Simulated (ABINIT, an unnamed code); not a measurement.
# Ca2H6Ru (Fm-3m): Bethe-Salpeter spectra with ABINIT, part 3 of 3

Aim: the absorption spectrum of Ca2H6Ru (Fm-3m) with electron-hole interaction, and what each part of the kernel does.

ABINIT 10.8.3 and the unnamed code; LDA and many-body steps on it, plane waves. Known limits of the many-body steps: not at the basis limit; no spin polarisation; d states lean on the start; no spin-orbit coupling; coarse k mesh; bindings not settled in the k mesh.

So far. Step 8 (Dielectric constant by perturbation theory): The field response gives a mean ε∞ of 4.86, which the model screening below takes as its input. Step 10 (Empty states on the mesh, 4×4×4 mesh, 42 bands): On this mesh the gap is 2.350 eV.

### Step 11. Denser, shifted k mesh (4×4×4)

This step: Bethe-Salpeter equation on LDA with a scissors shift, plane waves, norm-conserving pseudopotentials.

Contents of run.abi:

```
acell 3*1.0 Angstrom
rprim 
  -0.000000000000 3.596686060000 3.596686060000
  3.596686060000 -0.000000000000 3.596686060000
  3.596686060000 3.596686060000 -0.000000000000
ntypat 3
znucl 20 1 44
natom 9
typat 1 1 2 2 2 2 2 2 3
xred 
  0.750000000000 0.750000000000 0.750000000000
  0.250000000000 0.250000000000 0.250000000000
  0.762900690000 0.762900690000 0.237099310000
  0.237099310000 0.762900690000 0.237099310000
  0.762900690000 0.237099310000 0.237099310000
  0.237099310000 0.237099310000 0.762900690000
  0.762900690000 0.237099310000 0.762900690000
  0.237099310000 0.762900690000 0.762900690000
  0.000000000000 0.000000000000 0.000000000000
pp_dirpath "pseudos"
pseudos "Ca.upf, H.upf, Ru.upf"
ecut 40
ngkpt 4 4 4
nshiftk 1
shiftk 0.11 0.21 0.31
kptopt 3
chksymbreak 0
istwfk *1
occopt 1
irdwfk 1
optdriver 99
bs_calctype 1
mbpt_sciss 1.221 eV
bs_loband 13
nband 32
bs_exchange_term 1
bs_coulomb_term 21
bs_coupling 0
bs_algorithm 2
bs_freq_mesh 0 10 0.1 eV
zcut 0.15 eV
ecuteps 3
ecutwfn 20
inclvkb 2
mdf_epsinf 4.86
irdden 1
bs_haydock_niter 300
bs_haydock_tol -0.02 0
indata_prefix "in"
outdata_prefix "out"
tmpdata_prefix "tmp"
```

On the command line:

```sh
$ OMP_NUM_THREADS=1 mpirun -n 4 abinit run.abi > log
```

Numbers of over 12 decimals in the logs are rounded to 6 here.

The program printed:

```text
.Version 10.8.3 of ABINIT. v10.8.2 released Aug 2026.

 Symmetries : space group Fm -3 m (#225); Bravais cF (face-center cubic)
[... echo of the input left out ...]
== DATASET  1 ==================================================================
-   mpi_nproc: 4, omp_nthreads: 1 (-1 if OMP is not activated)

--- !DatasetInfo
iteration_state: {dtset: 1, }
dimensions: {natom: 9, nkpt: 64, mband: 32, nsppol: 1, nspinor: 1, nspden: 1, mpw: 2711, }
cutoff_energies: {ecut:  20.0, pawecutdg:  -1.0, }
[...]
0.1000   4.4811   0.0037   3.8534   0.0019   4.2417   0.0029
   0.2000   4.4848   0.0075   3.8554   0.0038   4.2446   0.0058
[...]
0.8000   4.5612   0.0316   3.8943   0.0159   4.3037   0.0243
   0.9000   4.5837   0.0361   3.9056   0.0180   4.3209   0.0276

== END DATASET(S) ==============================================================
================================================================================

 -outvars: echo values of variables after computation  --------
           etotal      0.0000000000E+00
            nband          32
             nkpt          64
          spgroup         225
 [... the other variables as echoed above ...]

 Calculation completed.
```

This step gave:

```
direct gap of the transition levels : 3.576 eV
transitions in the window           : 6336
Coulomb term of one mesh cell       : 0.4644 eV
```

### Step 12. Empty states on the mesh, 4×4×4 mesh, 42 bands

This step: DFT, LDA, plane waves, norm-conserving pseudopotentials.

Changes to run.abi since step 11:

```diff
@@ -27,23 +27,10 @@
 chksymbreak 0
+iscf -2
+irdden 1
 istwfk *1
-occopt 1
-irdwfk 1
-optdriver 99
-bs_calctype 1
-mbpt_sciss 1.221 eV
-bs_loband 13
-nband 32
-bs_exchange_term 1
-bs_coulomb_term 21
-bs_coupling 0
-bs_algorithm 2
-bs_freq_mesh 0 10 0.1 eV
-zcut 0.15 eV
-ecuteps 3
-ecutwfn 20
-inclvkb 2
-mdf_epsinf 4.86
-irdden 1
-bs_haydock_niter 300
-bs_haydock_tol -0.02 0
+nband 42
+nbdbuf 4
+tolwfr 1e-09
+nstep 60
+prtvol 0
 indata_prefix "in"
```

The program printed:

```text
.Version 10.8.3 of ABINIT. v10.8.2 released Aug 2026.

 Symmetries : space group Fm -3 m (#225); Bravais cF (face-center cubic)
[... echo of the input left out ...]
== DATASET  1 ==================================================================
-   mpi_nproc: 4, omp_nthreads: 1 (-1 if OMP is not activated)

--- !DatasetInfo
iteration_state: {dtset: 1, }
dimensions: {natom: 9, nkpt: 64, mband: 42, nsppol: 1, nspinor: 1, nspden: 1, mpw: 7625, }
cutoff_energies: {ecut:  40.0, pawecutdg:  -1.0, }
[...]
0.39659    0.39669    0.39828    0.42590    0.43094    0.43966    0.44390    0.44705
   0.46287    0.46621    0.46670    0.46806    0.47046    0.47562    0.48365    0.49363
   0.57444    0.59385
 prteigrs : prtvol=0 or 1, do not print more k-points.

== END DATASET(S) ==============================================================
================================================================================

 -outvars: echo values of variables after computation  --------
            nband          42
             nkpt          64
          spgroup         225
 [... the other variables as echoed above ...]

 Calculation completed.
```

Numbers from this step:

| Property | Result |
| --- | --- |
| gap | 2.350 eV |
| k of the valence top | -0.4725, 0.3025, -0.1725 |
| k of the conduction bottom | -0.4725, -0.4475, 0.0775 |
| least direct gap | 2.355 eV |
| k points computed | 64 |
| lowest point of the top converged band, above the valence top | 8.641 eV |

On this mesh the gap is 2.350 eV.

### Step 13. Denser, shifted k mesh (4×4×4)

This step: Bethe-Salpeter equation on LDA with a scissors shift, plane waves, norm-conserving pseudopotentials.

Changes to run.abi since step 12:

```diff
@@ -27,10 +27,23 @@
 chksymbreak 0
-iscf -2
+istwfk *1
+occopt 1
+irdwfk 1
+optdriver 99
+bs_calctype 1
+mbpt_sciss 1.221 eV
+bs_loband 13
+nband 32
+bs_exchange_term 1
+bs_coulomb_term 21
+bs_coupling 0
+bs_algorithm 2
+bs_freq_mesh 0 10 0.1 eV
+zcut 0.15 eV
+ecuteps 3
+ecutwfn 20
+inclvkb 2
+mdf_epsinf 4.86
 irdden 1
-istwfk *1
-nband 42
-nbdbuf 4
-tolwfr 1e-09
-nstep 60
-prtvol 0
+bs_haydock_niter 300
+bs_haydock_tol -0.02 0
 indata_prefix "in"
```

The program printed:

```text
.Version 10.8.3 of ABINIT. v10.8.2 released Aug 2026.

 Symmetries : space group Fm -3 m (#225); Bravais cF (face-center cubic)
[... echo of the input left out ...]
== DATASET  1 ==================================================================
-   mpi_nproc: 4, omp_nthreads: 1 (-1 if OMP is not activated)

--- !DatasetInfo
iteration_state: {dtset: 1, }
dimensions: {natom: 9, nkpt: 64, mband: 32, nsppol: 1, nspinor: 1, nspden: 1, mpw: 2711, }
cutoff_energies: {ecut:  20.0, pawecutdg:  -1.0, }
[...]
0.1000   4.4811   0.0037   3.8534   0.0019   4.2417   0.0029
   0.2000   4.4848   0.0075   3.8554   0.0038   4.2446   0.0058
[...]
0.8000   4.5612   0.0316   3.8943   0.0159   4.3037   0.0243
   0.9000   4.5837   0.0361   3.9056   0.0180   4.3209   0.0276

== END DATASET(S) ==============================================================
================================================================================

 -outvars: echo values of variables after computation  --------
           etotal      0.0000000000E+00
            nband          32
             nkpt          64
          spgroup         225
 [... the other variables as echoed above ...]

 Calculation completed.
```

Numbers from this step:

| Item | Value |
| --- | --- |
| direct gap of the transition levels | 3.576 eV |
| transitions in the window | 6336 |
| Coulomb term of one mesh cell | 0.4644 eV |

### Step 14. First band above the last

Changes to run.abi since step 13:

```diff
@@ -22,6 +22,6 @@
 ecut 40
-ngkpt 4 4 4
+ngkpt 2 2 2
 nshiftk 1
-shiftk 0.11 0.21 0.31
-kptopt 3
+shiftk 0 0 0
+kptopt 1
 chksymbreak 0
@@ -33,17 +33,14 @@
 mbpt_sciss 1.221 eV
-bs_loband 13
-nband 32
+bs_loband 24
+nband 24
 bs_exchange_term 1
-bs_coulomb_term 21
+bs_coulomb_term 11
 bs_coupling 0
-bs_algorithm 2
-bs_freq_mesh 0 10 0.1 eV
+bs_algorithm 1
+bs_freq_mesh 0 7 0.05 eV
 zcut 0.15 eV
-ecuteps 3
+ecuteps 3.6
 ecutwfn 20
 inclvkb 2
-mdf_epsinf 4.86
-irdden 1
-bs_haydock_niter 300
-bs_haydock_tol -0.02 0
+irdscr 1
 indata_prefix "in"
```

The program printed:

```text
.Version 10.8.3 of ABINIT. v10.8.2 released Aug 2026.

 Symmetries : space group Fm -3 m (#225); Bravais cF (face-center cubic)
================================================================================
 Values of the parameters that define the memory need of the present run
     intxc =       0    ionmov =       0      iscf =       7    lmnmax =       6
     lnmax =       6     mgfft =      40  mpssoang =       3    mqgrid =    3001
     natom =       9  nloc_mem =       1    nspden =       1   nspinor =       1
    nsppol =       1      nsym =      48    n1xccc =    2501    ntypat =       3
    occopt =       1   xclevel =       1
-    mband =          24        mffmem =           1         mkmem =           1
       mpw =        2733          nfft =       64000          nkpt =           3
================================================================================
  Rough estimation (10% accuracy) of disk space for files :
================================================================================

--------------------------------------------------------------------------------
------------- Echo of variables that govern the present computation ------------
--------------------------------------------------------------------------------
 -outvars: echo values of preprocessed input variables --------
            acell      1.8897261259E+00  1.8897261259E+00  1.8897261259E+00 Bohr

     bs_algorithm           1
     bs_freq_mesh      0.00000000E+00  2.57245255E-01  1.83746611E-03 Hartree
        bs_loband          24
      chksymbreak           0
             ecut      2.00000000E+01 Hartree
          ecuteps      3.60000000E+00 Hartree
          ecutwfn      2.00000000E+01 Hartree
-          fftalg         312
           irdscr           1
[...]
Together with 48 symmetry operations and time-reversal symmetry
 yields     8 points in the full Brillouin Zone.

 vcoul_init : cutoff-mode = AUXILIARY_FUNCTION
 q-points for optical limit:   1
     1)      0.000010    0.000020    0.000030
 setmesh: FFT mesh size selected  =    27x   27x   27
          total number of points  =        19683

 ==== Fundamental parameters for the solution of the Bethe-Salpeter equation: ====
 Algorithm: Direct diagonalization.
 Dimension of the v, W matrices,  npweps  = 181
 Cutoff for the wavefunctions,    npwwfn  = 2733
 Number of k-points in the IBZ,   nkibz   = 3
 Highest empty band included,     nband   = 24
 === Spin UP ===
 Number of resonant transitions          0
 Lowest occupied state                   24
 Highest occupied state                  21
 Lowest unoccupied state                 22
 Highest unoccupied state                24
 Minimum frequency [eV]           Emin    =   0.00
 Maximum frequency [eV]           Emax    =   7.00
 Frequency step [eV]              dE      =   0.05
 Lorentzian broadening [eV]       eta     =   0.15
 RPA L0 with KS energies and KS wavefunctions
 Scissors operator energy [eV] =          1.22
 Local fields effects (v term) included
 Excitonic effects (W term) included
 Full W_GG' included
 W is read from an external SCR file
 Resonant-only calculation (Hermitian case)

 Calculating epsilon_Macro(q-->0,w), along the following directions:
 q = (  1.249082  0.000000  0.000000) [r.l.u.]
 q = (  0.000000  1.249082  0.000000) [r.l.u.]
 q = (  0.000000  0.000000  1.249082) [r.l.u.]
 q = (  0.000000  1.081737  1.081737) [r.l.u.]
 q = (  1.081737  0.000000  1.081737) [r.l.u.]
 q = (  1.081737  1.081737  0.000000) [r.l.u.]
 Number of electrons calculated from density =   41.9910; Expected =   42.0000
 average of density, n =  0.066869
 r_s =    1.5284
 omega_plasma =   24.9440 [eV]

. Writing resonant excitonic Hamiltonian on file out_BSR; file size=   0.00 [Gb].

--- !ERROR
message: |
    Wrong number of transitions: my_hsize= 0

--- !ERROR
message: |
    Wrong number of transitions: my_hsize= 0

--- from the log ---
Wrong number of transitions: my_hsize= 0
```

The run stopped with an error.

The program's words: Wrong number of transitions: my_hsize= 0

The fault put into this input: a window without a filled band.

### Step 15. The runs together

```
                           run   mesh  transitions  broadening (eV)  direct gap (eV)  lowest state (eV)  binding (eV)  mesh cell's term (eV)  tallest peak (eV)  height
                      excitons  2×2×2          720             0.15            3.520              2.452         1.068                  0.886               5.30    15.7
    triplet (no exchange term)  2×2×2          240             0.15            3.520              2.452         1.068                  0.886                  -       -
           beyond Tamm-Dancoff  2×2×2          240             0.15            3.520              2.470         1.050                  0.886               5.35    14.3
               model screening  2×2×2          720             0.15            3.520                  -             -                  0.929               5.30    15.4
denser, shifted k mesh (4×4×4)  4×4×4         6336             0.15            3.576                  -             -                  0.464               5.40    9.33
denser, shifted k mesh (4×4×4)  4×4×4         6336             0.15            3.576                  -             -                  0.464               5.40    9.33
```

### Step 16. Summary of results

```json
{"excitons": "lowest state 2.452 eV (not settled in the k mesh)", "triplet (no exchange term)": "lowest state 2.452 eV (not settled in the k mesh)", "beyond Tamm-Dancoff": "lowest state 2.470 eV (not settled in the k mesh)", "model screening": "tallest peak 5.3 eV", "denser, shifted k mesh (4×4×4)": "tallest peak 5.4 eV"}
```

In words: On the 2×2×2 mesh the lowest exciton lies at 2.452 eV, 1.068 eV below the direct gap; one cell of the mesh carries a screened Coulomb term of 0.89 eV, so this binding is not shown settled. That state is dark or weak; the first strong one lies at 4.039 eV. Bindings below are those of the lowest state. Triplet (no exchange term), against «excitons (2×2×2)»: the lowest state stays within 0.01 eV (keys changed: bs_loband, nband, bs_exchange_term and bs_freq_mesh). Triplets are dark. Beyond Tamm-Dancoff, against «excitons (2×2×2)»: the lowest state moves by +0.018 eV (keys changed: bs_loband, nband, bs_coupling and bs_freq_mesh). Model screening, against «excitons (2×2×2)»: the tallest peak stays (keys changed: bs_coulomb_term, bs_algorithm, irdscr, mdf_epsinf, irdden, bs_haydock_niter and bs_haydock_tol). Denser, shifted k mesh (4×4×4), against «model screening (2×2×2)»: the tallest peak goes from 5.30 eV to 5.40 eV (keys changed: ngkpt, shiftk, kptopt, nband, ecuteps and the band window). Denser, shifted k mesh (4×4×4), against «denser, shifted k mesh (4×4×4)»: the tallest peak stays. For «beyond Tamm-Dancoff» the program prints the energy to 0.01 eV alone, so further digits and smaller shifts mean nothing. A rigid shift treats all transitions alike. In the G0W0 table the openings from the upper filled bands to the empty bands at the same k run from +1.22 to +1.86 eV (median +1.86), where the shift is +1.22 eV, so peaks stand off by such differences. Lines within a few meV of each other can be one level split by numerical noise, or distinct levels. Screening is static and electronic alone, and only transitions inside the band window count. The 2×2×2 mesh is coarse for this cell, which bears on the long-range parts of exchange and screening. The runs have no spin polarisation. For a closed low-spin shell that is the natural state; where a d or f shell is open it is a constraint, and the gap is then not the crystal's own. With d states at the gap, one-shot GW leans hard on its start. The many-body steps are scalar-relativistic: spin-orbit coupling is not in them.

[Paths, hosts, dates, memory and timing lines, banners, echoed tables and standing remarks are left out of the program output.]

[Logs are printed without paths, hosts, clocks, repeated set-up lines and the standing remarks that a program may print on its own settings, such as how far it seeks lower states.]

[Runs of the session that timed out or met a known fault of the program may be left out.]

[Hosts, paths, dates, database ids (printed as entryN), source tags and the programs' standing remarks are cut or masked in the printed files.]

[G0W0 gaps are taken among the corrected bands and points alone; a level outside them can change the order at an edge.]

[Where the unnamed code stands beside ABINIT at settings called matched, ABINIT's density can come from a denser mesh and the files from another edition; pairs whose starting gaps differed by over 0.03 eV were left out, so agreement reads better than it is.]
